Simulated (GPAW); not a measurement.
Consider InCl (Cmcm).

```
In Cl
1.0
     2.16344   -6.10764    0.00000
     2.16344    6.10764    0.00000
     0.00000    0.00000    4.43370
In Cl
2 2
Direct
  0.60970 0.39030 0.25000
  0.39030 0.60970 0.75000
  0.15957 0.84043 0.75000
  0.84043 0.15957 0.25000
```

Absorber: atom 1, with 1 Cl at 2.82 Å and 4 Cl at 3.16 Å (distorted square pyramidal, site symmetry m2m). Method: GPAW, LDA, full core hole (charged cell), 16-atom cell with 7.9 Å between holes, 2×2×2 k points, dipole transitions, Gaussian full width 7.91 eV.

Predict the near-edge structure at the In K edge.

Main maxima up to 29 eV above the zero (height): 1.4 eV (1.56) and 15.8 eV (0.89). A K edge sees empty p states on the absorber. 

The In K spectrum (energy from the lowest empty level; intensity scaled to a mean of 1 over the first 20 eV; polarised curves are means over the symmetry-equivalent atoms):

```
E (eV)  isotropic  ε ∥ x  ε ∥ y  ε ∥ z
  -2.0       1.05   1.16   0.93   1.06
  -1.5       1.17   1.29   1.05   1.19
  -1.0       1.29   1.40   1.17   1.30
  -0.5       1.39   1.50   1.27   1.40
   0.0       1.47   1.56   1.36   1.48
   0.5       1.53   1.61   1.43   1.54
   1.0       1.56   1.62   1.49   1.57
   1.5       1.56   1.60   1.52   1.57
   2.0       1.55   1.56   1.53   1.55
   2.5       1.50   1.49   1.52   1.51
   3.0       1.45   1.41   1.49   1.44
   3.5       1.38   1.31   1.44   1.37
   4.0       1.30   1.22   1.39   1.28
   4.5       1.21   1.12   1.32   1.19
   5.0       1.13   1.03   1.25   1.11
   5.5       1.05   0.95   1.17   1.02
   6.0       0.97   0.88   1.10   0.95
   6.5       0.91   0.83   1.03   0.88
   7.0       0.86   0.79   0.96   0.82
   7.5       0.82   0.77   0.90   0.78
   8.0       0.79   0.76   0.85   0.75
   8.5       0.77   0.76   0.81   0.74
   9.0       0.76   0.77   0.78   0.73
   9.5       0.76   0.79   0.75   0.73
  10.0       0.76   0.81   0.74   0.74
  10.5       0.77   0.83   0.73   0.76
  11.0       0.79   0.85   0.72   0.78
  11.5       0.80   0.87   0.72   0.80
  12.0       0.82   0.89   0.73   0.83
  12.5       0.83   0.91   0.74   0.85
  13.0       0.85   0.92   0.76   0.87
  13.5       0.86   0.92   0.77   0.89
  14.0       0.87   0.93   0.79   0.90
  14.5       0.88   0.92   0.81   0.91
  15.0       0.89   0.91   0.83   0.92
  15.5       0.89   0.90   0.86   0.92
  16.0       0.89   0.89   0.88   0.91
  16.5       0.89   0.87   0.89   0.90
  17.0       0.89   0.85   0.91   0.89
  17.5       0.88   0.84   0.93   0.88
  18.0       0.88   0.82   0.94   0.87
  18.5       0.87   0.81   0.95   0.86
  19.0       0.87   0.80   0.96   0.86
  19.5       0.87   0.79   0.96   0.85
  20.0       0.86   0.79   0.96   0.85
  20.5       0.86   0.79   0.95   0.85
  21.0       0.86   0.79   0.95   0.85
  21.5       0.86   0.80   0.94   0.85
  22.0       0.86   0.81   0.92   0.86
  22.5       0.86   0.82   0.91   0.86
  23.0       0.86   0.84   0.89   0.87
  23.5       0.86   0.85   0.86   0.87
  24.0       0.86   0.87   0.84   0.87
  24.5       0.86   0.88   0.82   0.88
  25.0       0.85   0.90   0.79   0.88
  25.5       0.85   0.91   0.77   0.88
  26.0       0.84   0.92   0.74   0.88
  26.5       0.84   0.92   0.72   0.87
  27.0       0.83   0.93   0.70   0.87
  27.5       0.83   0.93   0.69   0.87
  28.0       0.82   0.93   0.68   0.87
  28.5       0.82   0.92   0.67   0.86
  29.0       0.82   0.92   0.67   0.86
  29.5       0.81   0.91   0.67   0.86
  30.0       0.82   0.90   0.69   0.86
  30.5       0.82   0.89   0.70   0.86
  31.0       0.82   0.88   0.72   0.86
  31.5       0.82   0.87   0.74   0.86
  32.0       0.83   0.86   0.77   0.86
```

The script folds with a Gaussian, whereas the core hole's own line is a Lorentzian, so the onset is too steep and the first peak too high. The structure is a computed Materials Project entry and may be a hypothetical form.

What the underlying runs cost (GPAW, LDA, InCl, cutoff 430 eV), all on 4 MPI ranks of Arm Neoverse V1, shared host:

| run | atoms | k-mesh | spectrum's k-mesh | empty bands | core hole | wall time |
| --- | --- | --- | --- | --- | --- | --- |
| SCF | 4 | 6×6×6 | – | – | – | 25 s |
| core-level spectrum | 16 | 2×2×2 | 2×2×2 | 281 | FCH | 7.2 min |

[Banner, clock and machine lines of the logs are left out without a mark of their own.]

[Logs are printed without paths, hosts, clocks, repeated set-up lines and the standing remarks that a program may print on its own settings, such as how far it seeks lower states.]

[Hosts, paths, dates, database ids (printed as entryN), source tags and the programs' standing remarks are cut or masked in the printed files.]

[Lists of maxima count a maximum above −3 eV only where it reaches 4 % of the highest in the window and stands out from its surroundings by 2 % of it (1.5 % where it reaches 55 %); shoulders and weaker maxima are passed over, and of the rest the first, up to two pre-edge ones and the few strongest are named.]
